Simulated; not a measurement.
## MnO (Manganosite): parallel and opposed starts

Does MnO (Manganosite) prefer parallel or opposed moments?

Main program and level: unnamed code; PBE with U = 4 eV on Mn d; plane-wave spin-polarised DFT, collinear, PAW, self-consistent single point; PAW set soft_1.

## 1. The starting structure

Symmetry: Fm-3m, No. 225, cubic system. Conventional cell: a = 4.446 Å, b = 4.446 Å, c = 4.446 Å, α = 90.00°, β = 90.00°, γ = 90.00°. Nearest to Mn lie 6 O at 2.22 Å. Nearest to O lie 6 Mn at 2.22 Å. Farther neighbours and most contacts between anions are not listed.

## 2. Start 1: ferro +

A self-consistent run from these starting moments shows which magnetic state they lead to.

All moments start parallel, the simplest order.

File input.yaml:

```yaml
crystal:
  lattice:
    - [0.0, 2.223, 2.223]
    - [2.223, 0.0, 2.223]
    - [2.223, 2.223, 0.0]
  atoms:
    - { symbol: Mn, position: [0.0, 0.0, 0.0], spin: 4.5 }
    - { symbol: O, position: [0.5, 0.5, 0.5] }
magnetization:
  spin_polarized: true
kpoints:
  mp_grid: { grid: [10, 10, 10] }
hamiltonian:
  xc: pbe
  hubbard:
    sites: [{ species: Mn, l: d, u_eff: 4.0 }]
    projectors: ortho-atomic
  pseudopotentials: { kind: paw, paw: { folder: soft_1 } }
scf:
  occupations: { method: fermi_dirac, width: 0.05 }
checkpoint:
  write: ground.run
  compress: false
  write_wavefunctions: false
  write_every: 100000
```

The run is started by

```console
> dft run input.yaml --threads 4 --pin off --max-ram 8192MiB --backend cpu --events-out ev --progress --plain --runs-dir out
```

Numbers of over 12 decimals in the logs are rounded to 6 here.

Log:

```text
Engine: dft, x86_64-unknown-linux-gnu
Pseudopotentials: kind: paw
Pseudopotential: Mn, paw, valence charge 15, recommended cutoff 420 eV (normal), soft_1/Mn.paw
Pseudopotential: O, paw, valence charge 6, recommended cutoff 420 eV (normal), soft_1/O.paw
Functional definition: PBE
  parameter kappa = 0.804
  parameter beta = 0.066725
  exchange = pbe_x(kappa = kappa, mu = beta*pi^2/3)
  correlation = pbe_c(beta = beta)
Crystal: 2 atoms, lattice volume = 21.971 Å³
Basis set: ecut = 420 eV, 411 PW (Γ)
Bands: 17, of which v1, the nominal top of the filled ones, is band 11 counted from 1 (10 counted from 0)
Symmetry: 48 space group operations
Space group: Fm-3m (ITA 225), of the structure as read, at distance tolerance 2.8e-5 Å
Magnetic group: BNS 225.116 (UNI 1618), of the structure as read, at distance tolerance 2.8e-5 Å
k-points: 47 of 1000
Non-local potential: Mn, projectors of the file, l = 0: 3, l = 1: 2, l = 2: 3, l = 3: 1
Non-local potential: O, projectors of the file, l = 0: 2, l = 1: 2, l = 2: 1
PAW form: soft (Blöchl's): semilocal exchange-correlation on the pseudo side does not see the compensation charge
PAW one-centre angular grid: Mn, 590 points (default); XC on 64 Gauss nodes
PAW one-centre angular grid: O, 110 points (default); XC on 64 Gauss nodes
Initial density: superposition of atomic densities (chi_scale 0.1, normalization cell, long waves kept (reshape's long-wave potential 0.00 eV rms))
Starting moments: Σ|m| = 4.5 μB on 1 of 2 sites
Initial wavefunctions: pseudopotential atomic-orbital guess
Functional: x = pbe(κ = 0.804, μ = 0.219515), c = pbe(β = 0.066725)
SCF iter   1: F=—  HF=-4466.302373 eV  |F-HF|=—  |Δ(HF+E_count)|=         —  Δρ=1.08e-1 (↑1.08e-1 ↓8.40e-2)  dr2=5.68e0  dr2_m=2.77e-1  M=4.941 μB ∫|m|=4.941 μB  β_m=1.00  ethr=3.10e-3  ⟨swp⟩=5.0  Hψ=6857  notcnv=0
preconditioner: auto → none  [metal: Δε(μ)=0.028 eV  Ē_g=13.849 eV  σ=0.050 eV  W_gap=0.14  n_scr=8 (ndim 8)  ℏωp=28.6 eV  f_vac=0.000  D(μ)=0.55/eV (n_scr^D=0)  sad-step TF]
SCF iter   2: F=—  HF=-4465.585295 eV  |F-HF|=—  |Δ(HF+E_count)|=   7.17e-1  Δρ=5.68e-2 (↑5.68e-2 ↓2.14e-2)  dr2=1.08e0  dr2_m=8.98e-2  M=5.000 μB ∫|m|=5.000 μB  β_m=1.00  ethr=3.10e-3  ⟨swp⟩=2.5  Hψ=3750  notcnv=0  defer=143
SCF iter   3: F=—  HF=-4465.402165 eV  |F-HF|=—  |Δ(HF+E_count)|=   1.83e-1  Δρ=1.67e-2 (↑1.67e-2 ↓1.09e-2)  dr2=1.44e-1  dr2_m=5.35e-3  M=5.000 μB ∫|m|=5.000 μB  β_m=1.00  ethr=3.10e-3  ⟨swp⟩=2.9  Hψ=3044  notcnv=0  defer=143
SCF iter   4: F=—  HF=-4465.434522 eV  |F-HF|=—  |Δ(HF+E_count)|=   3.24e-2  Δρ=7.79e-3 (↑7.79e-3 ↓4.37e-3)  dr2=1.04e-2  dr2_m=1.88e-3  M=5.000 μB ∫|m|=5.000 μB  β_m=1.00  ethr=6.88e-4  ⟨swp⟩=2.4  Hψ=2315  notcnv=0  defer=143
SCF iter   5: F=—  HF=-4465.476073 eV  |F-HF|=—  |Δ(HF+E_count)|=   4.16e-2  Δρ=2.04e-3 (↑9.92e-4 ↓2.04e-3)  dr2=8.15e-4  dr2_m=2.62e-4  M=5.000 μB ∫|m|=5.000 μB  β_m=0.30  ethr=4.95e-5  ⟨swp⟩=2.0  Hψ=3198  notcnv=0  defer=143
Mixer restart at iter 5: flushing history
spin-set hold released at iteration 5 (site moments contracting): the magnetisation degrees of freedom join the quasi-Newton model from the next iteration; the mixer history was flushed
SCF iter   6: F=—  HF=-4465.491799 eV  |F-HF|=—  |Δ(HF+E_count)|=   1.57e-2  Δρ=1.14e-3 (↑1.14e-3 ↓1.11e-3)  dr2=2.67e-4  dr2_m=1.44e-4  M=5.000 μB ∫|m|=5.000 μB  β_m=0.64  ethr=3.88e-6  ⟨swp⟩=2.2  Hψ=2224  notcnv=0  defer=143
SCF iter   7: F=—  HF=-4465.507814 eV  |F-HF|=—  |Δ(HF+E_count)|=   1.60e-2  Δρ=1.86e-3 (↑1.46e-3 ↓1.86e-3)  dr2=1.95e-3  dr2_m=1.40e-5  M=5.000 μB ∫|m|=5.000 μB  β_m=0.48  ethr=1.27e-6  ⟨swp⟩=2.0  Hψ=2774  notcnv=0  defer=143
SCF iter   8: F=—  HF=-4465.507343 eV  |F-HF|=—  |Δ(HF+E_count)|=   4.72e-4  Δρ=1.90e-4 (↑1.90e-4 ↓1.44e-4)  dr2=2.56e-6  dr2_m=4.92e-6  M=5.000 μB ∫|m|=5.000 μB  β_m=0.50  ethr=1.27e-6  ⟨swp⟩=2.0  Hψ=2074  notcnv=0  defer=143
SCF iter   9: F=—  HF=-4465.507344 eV  |F-HF|=—  |Δ(HF+E_count)|=   1.20e-6  Δρ=1.02e-4 (↑9.91e-5 ↓1.02e-4)  dr2=4.57e-7  dr2_m=1.90e-6  M=5.000 μB ∫|m|=5.000 μB  β_m=0.70  ethr=1.22e-8  ⟨swp⟩=2.4  Hψ=2551  notcnv=0  defer=143
SCF iter  10: F=—  HF=-4465.507345 eV  |F-HF|=—  |Δ(HF+E_count)|=   1.12e-6  Δρ=3.33e-5 (↑3.13e-5 ↓3.33e-5)  dr2=1.64e-7  dr2_m=1.45e-7  M=5.000 μB ∫|m|=5.000 μB  β_m=0.64  ethr=4.76e-10  ⟨swp⟩=3.0  Hψ=3468  notcnv=0
SCF iter  11: F=-4465.507345 eV  HF=-4465.507345 eV  |F-HF|=5.99e-9  |Δ(HF+E_count)|=   1.95e-8  Δρ=8.75e-6 (↑8.00e-6 ↓8.75e-6)  dr2=5.45e-10  dr2_m=1.39e-8  M=5.000 μB ∫|m|=5.000 μB  ethr=4.76e-10  ⟨swp⟩=2.5  Hψ=3062  notcnv=0
SCF 1 converged in 11 iterations: F = -4465.507345 eV  dr2 = 5.45e-10
  greatest PAW one-centre occupation: 1.001 electrons in one spin orbital (limit 2), on the Mn atom at site 0 (counted from 0), in its partial waves of l = 1
SCF converged after 11 iterations
Magnetization: 5.0000 μB (13.0000 up, 8.0000 down)
Absolute magnetization: 5.0000 μB (∫|ρ↑−ρ↓|, with the PAW one-centre terms)
Spin contamination: 0.0050 ħ² per cell (⟨S²⟩ above its minimum at these occupations)
Per-site moments (μB) at R_I (Å): [(4.279848, 0.9169875), (0.178578, 0.9169875)]
Free energy (F): -4465.507345 eV
Harris-Foulkes:  -4465.507345 eV  (|F-HF|=5.99e-9)
Internal energy: -4465.507125 eV  (E = F + TS)
E sigma→0 (E₀):  -4465.507235 eV
Entropy (-TS):   -0.000220 eV (-0.110 meV/atom)
Fermi energy:    12.863922 eV
--- Per-component energies (eV) ---
  E_band       = -258.630318
  E_kinetic    = 481.250582
  E_local      = -2456.769487  (includes V_loc(G=0)·N_el)
  E_nonlocal   = 523.329514
  E_hartree    = 916.500190
  E_xc         = -178.249266
  E_vxc        = -227.532215  (∫ρ·V_xc dr)
  E_hubbard    = 0.535954  (on-site DFT+U / exact-exchange correction)
  E_vhub       = -9.445880  (the Hubbard potential's part of the band-sum identity)
  E_paw        = -1496.612959  (= ΣΔE_a)
  E_vpaw       = -402.462880  (= ΣTr[D̂ρ^β])
  E_aug_tail   = 0.000867  (compensation charges beyond the density's cutoff)
  E_ewald      = -2255.492519
  E_smearing   = -0.000220  (= −TS)
  E_closure    = -0.000000  (closes the sum)
  Σ components = -4465.507345   (vs F -4465.507345, Δ=0.00e0)
Occupation matrices written to <dir>
```

Wall time 0.41 s (4 threads of AMD EPYC 9R45, shared host); peak memory 0.35 GiB; 1.1 s of CPU time.

Site moment by atom:

```csv
atom,site moment (μB)
Mn1,4.28
O2,0.18
```

The run ends ferromagnetic, with moments up to 4.28 μB.

## 3. Run 2 (antiferro q=(0,1/2,1/2) +−)

Wavevectors q are in fractions of the reciprocal vectors of the first cell as typed.

Now an order with opposed moments, at the same cutoff and smearing.

To compare like with like, the orbital state of the lowest run so far is carried over.

The cell is doubled to 4 atoms to hold this order.

File input.yaml:

```yaml
crystal:
  lattice:
    - [0.0, 2.223, 2.223]
    - [4.446, 0.0, 4.446]
    - [4.446, 2.223, 2.223]
  atoms:
    - { symbol: Mn, position: [0.0, 0.0, 0.0], spin: 4.5 }
    - { symbol: Mn, position: [0.0, 0.5, 0.0], spin: -4.5 }
    - { symbol: O, position: [0.5, 0.0, 0.5] }
    - { symbol: O, position: [0.5, 0.5, 0.5] }
magnetization:
  spin_polarized: true
kpoints:
  mp_grid: { grid: [10, 5, 10] }
hamiltonian:
  xc: pbe
  hubbard:
    occupation_matrices:
      a0_more:
        matrix:
          - [0.9945, 0.0, 0.0, 0.0, 0.0]
          - [0.0, 0.998, 0.0, 0.0, 0.0]
          - [0.0, 0.0, 0.998, 0.0, 0.0]
          - [0.0, 0.0, 0.0, 0.9945, 0.0]
          - [0.0, 0.0, 0.0, 0.0, 0.998]
      a0_less:
        matrix:
          - [0.0911, 0.0, 0.0, 0.0, 0.0]
          - [0.0, 0.0303, 0.0, 0.0, 0.0]
          - [0.0, 0.0, 0.0303, 0.0, 0.0]
          - [0.0, 0.0, 0.0, 0.0911, 0.0]
          - [0.0, 0.0, 0.0, 0.0, 0.0303]
    sites:
      - { site: 0, l: d, u_eff: 4.0, starting_ns: [{ spin: up, occupation_matrix: a0_more }, { spin: down, occupation_matrix: a0_less }] }
      - { site: 1, l: d, u_eff: 4.0, starting_ns: [{ spin: up, occupation_matrix: a0_less }, { spin: down, occupation_matrix: a0_more }] }
    projectors: ortho-atomic
  pseudopotentials: { kind: paw, paw: { folder: soft_1 } }
scf:
  occupations: { method: fermi_dirac, width: 0.05 }
  lower_state_search: "off"
checkpoint:
  write: ground.run
  compress: false
  write_wavefunctions: false
  write_every: 100000
output:
  write_density: true
  write_potential: true
  elf: true
  volumetric_format: npy
```

Log:

```text
basis.fft_grid_basis auto: the FFT boxes are laid along the combinations [[1, 0, 0], [-1, 1, 0], [0, -1, 1]] of the cell's own vectors, 3.144, 5.445 and 3.144 Å long. The dense box has 24×40×24 points. Along the cell's own vectors, as sized, it would have 24×45×40, 1.88 times as many. basis.fft_grid_basis: typed keeps the cell's own vectors: state it where this run's energies or levels are differenced outside the eng [...]
[...]
Crystal: 4 atoms, lattice volume = 43.942 Å³
Basis set: ecut = 420 eV, 855 PW (Γ), FFT grids on a1, −a1+a2, −a2+a3
Bands: 31, of which v1, the nominal top of the filled ones, is band 21 counted from 1 (20 counted from 0)
Symmetry: 16 space group operations
[...]
k-points: 63 of 500
[...]
Starting moments: Σ|m| = 9 μB on 2 of 4 sites
Starting magnetic order: antiferromagnet; a translation exchanges its spin sublattices: spin-degenerate at every k-point
[...]
SCF iter   1: F=—  HF=-8932.836409 eV  |F-HF|=—  |Δ(HF+E_count)|=         —  Δρ=9.58e-2 (↑9.58e-2 ↓9.58e-2)  dr2=1.17e1  dr2_m=4.01e-1  M=0.000 μB ∫|m|=9.310 μB  β_m=1.00  ethr=3.10e-3  ⟨swp⟩=5.4  Hψ=6938  notcnv=0  defer=15
[...]
SCF iter  11: F=-8931.126593 eV  HF=-8931.126593 eV  |F-HF|=1.21e-9  |Δ(HF+E_count)|=   1.00e-7  Δρ=2.94e-6 (↑2.94e-6 ↓2.94e-6)  dr2=1.09e-9  dr2_m=2.99e-9  M=0.000 μB ∫|m|=9.665 μB  ethr=2.38e-10  ⟨swp⟩=2.0  Hψ=6147  notcnv=0
SCF 1 converged in 11 iterations: F = -8931.126593 eV  dr2 = 1.09e-9
[...]
SCF converged after 11 iterations
Magnetization: 0.0000 μB (21.0000 up, 21.0000 down)
Absolute magnetization: 9.6646 μB (∫|ρ↑−ρ↓|, with the PAW one-centre terms)
[...]
Per-site moments (μB) at R_I (Å): [(4.267601, 0.9169875), (-4.267601, 0.9169875), (-0.058381, 0.9169875), (0.058381, 0.9169875)]
Free energy (F): -8931.126593 eV
[...]
Internal energy: -8931.126583 eV  (E = F + TS)
E sigma→0 (E₀):  -8931.126588 eV
Entropy (-TS):   -0.000010 eV (-0.003 meV/atom)
Fermi energy:    13.117724 eV
[...]
--- Specified on-site occupations, and those of the state reported ---
  electrons in the specified blocks: 10.5122 specified, 10.5144 found
  site 0 (l=d) ↓: largest change of an orbital's occupation 0.0034; electrons 0.2731 specified, 0.2795 found; spectral distance 0.0050
  site 1 (l=d) ↑: largest change of an orbital's occupation 0.0034; electrons 0.2731 specified, 0.2795 found; spectral distance 0.0050
[...]
--- Band table (eV; the first three rows and the last of 126) ---
  k-point 0 ↑: bands = [... 17 lower, 9.0342, 10.0932, 10.0966, 10.0966, 13.4076, 15.0961, 16.5897, 16.6359, ... 6 higher]
  k-point 1 ↑: bands = [... 17 lower, 9.4251, 9.6333, 10.3465, 10.3914, 14.0881, 15.2703, 16.7315, 16.7431, ... 6 higher]
  k-point 2 ↑: bands = [... 17 lower, 9.3858, 9.6542, 11.0331, 11.0497, 15.3110, 15.7334, 16.7537, 16.8380, ... 6 higher]
  k-point 62 ↓: bands = [... 17 lower, 9.2440, 9.5264, 9.5264, 11.0458, 16.2301, 16.2301, 16.9700, 17.5690, ... 6 higher]
Occupation matrices written to <dir>
```

Elapsed: 0.76 s, on 4 threads; peak memory 0.48 GiB.

Site moment by atom:

| atom | site moment (μB) |
| --- | --- |
| Mn1 | 4.27 |
| Mn2 | -4.27 |
| O3 | -0.06 |
| O4 | 0.06 |

The run ends antiferromagnetic, with moments up to 4.27 μB, 28.0 meV an atom below the first run in free energy.

## 4. Start 3: antiferro q=(0,0,1/2) +−

The density is converged from the given moments; the state reached depends on that start.

The shells start from the occupation matrices of the lowest run so far, in the hope that the orders share one orbital state.

This order needs a doubled cell of 4 atoms.

This run holds the same structure in another cell (b 6.288 → 3.144 Å, c 5.445 → 6.288 Å, α 30.0 → 60.0°, β 54.7 → 60.0°).

File input.yaml:

```yaml
crystal:
  lattice:
    - [0.0, 2.223, 2.223]
    - [2.223, 0.0, 2.223]
    - [4.446, 4.446, 0.0]
  atoms:
    - { symbol: Mn, position: [0.0, 0.0, 0.0], spin: 4.5 }
    - { symbol: Mn, position: [0.0, 0.0, 0.5], spin: -4.5 }
    - { symbol: O, position: [0.5, 0.5, 0.25] }
    - { symbol: O, position: [0.5, 0.5, 0.75] }
magnetization:
  spin_polarized: true
kpoints:
  mp_grid: { grid: [10, 10, 5] }
hamiltonian:
  xc: pbe
  hubbard:
    occupation_matrices:
      a0_more:
        matrix:
          - [0.9943, 0.0, 0.0, -0.0001, 0.0]
          - [0.0, 0.9953, 0.0, 0.0, 0.0]
          - [0.0, 0.0, 0.998, 0.0, 0.0]
          - [-0.0001, 0.0, 0.0, 0.9945, 0.0]
          - [0.0, 0.0, 0.0, 0.0, 0.9953]
      a0_less:
        matrix:
          - [0.0915, 0.0, 0.0, 0.0009, 0.0]
          - [0.0, 0.0337, 0.0, 0.0, 0.0]
          - [0.0, 0.0, 0.0301, 0.0, 0.0]
          - [0.0009, 0.0, 0.0, 0.0905, 0.0]
          - [0.0, 0.0, 0.0, 0.0, 0.0337]
    sites:
      - { site: 0, l: d, u_eff: 4.0, starting_ns: [{ spin: up, occupation_matrix: a0_more }, { spin: down, occupation_matrix: a0_less }] }
      - { site: 1, l: d, u_eff: 4.0, starting_ns: [{ spin: up, occupation_matrix: a0_less }, { spin: down, occupation_matrix: a0_more }] }
    projectors: ortho-atomic
  pseudopotentials: { kind: paw, paw: { folder: soft_1 } }
scf:
  occupations: { method: fermi_dirac, width: 0.05 }
  lower_state_search: "off"
checkpoint:
  write: ground.run
  compress: false
  write_wavefunctions: false
  write_every: 100000
```

Log:

```text
[...]
Free energy (F): -8931.167627 eV
[...]
Internal energy: -8931.167627 eV  (E = F + TS)
E sigma→0 (E₀):  -8931.167627 eV
Fermi energy:    12.636727 eV
[...]
--- Specified on-site occupations, and those of the state reported ---
  electrons in the specified blocks: 10.5138 specified, 10.5521 found
[...]
Occupation matrices written to <dir>
[key lines of the parts left out:]
SCF converged after 11 iterations
Magnetization: -0.0000 μB (21.0000 up, 21.0000 down)
```

It took 4 s on 4 threads; peak memory 0.86 GiB; 15 s of CPU time.

Site moment by atom:

```
atom  site moment (μB)
 Mn1              4.24
 Mn2             -4.24
  O3              0.00
  O4              0.00
```

The run ends antiferromagnetic, with moments up to 4.24 μB, 38.2 meV an atom below the first run in free energy.

[end of part 1 of 2]

[Logs and program files are shortened in this print: banners, set-up blocks, solver, clock and traceback lines can be left out without a mark of their own.]

[Logs are printed without paths, hosts, clocks, repeated set-up lines and the standing remarks that a program may print on its own settings, such as how far it seeks lower states.]

[Hosts, paths, dates, database ids (printed as entryN), source tags and the programs' standing remarks are cut or masked in the printed files.]

[Where a cell is said to come from a database of computed structures, the database is the Materials Project.]
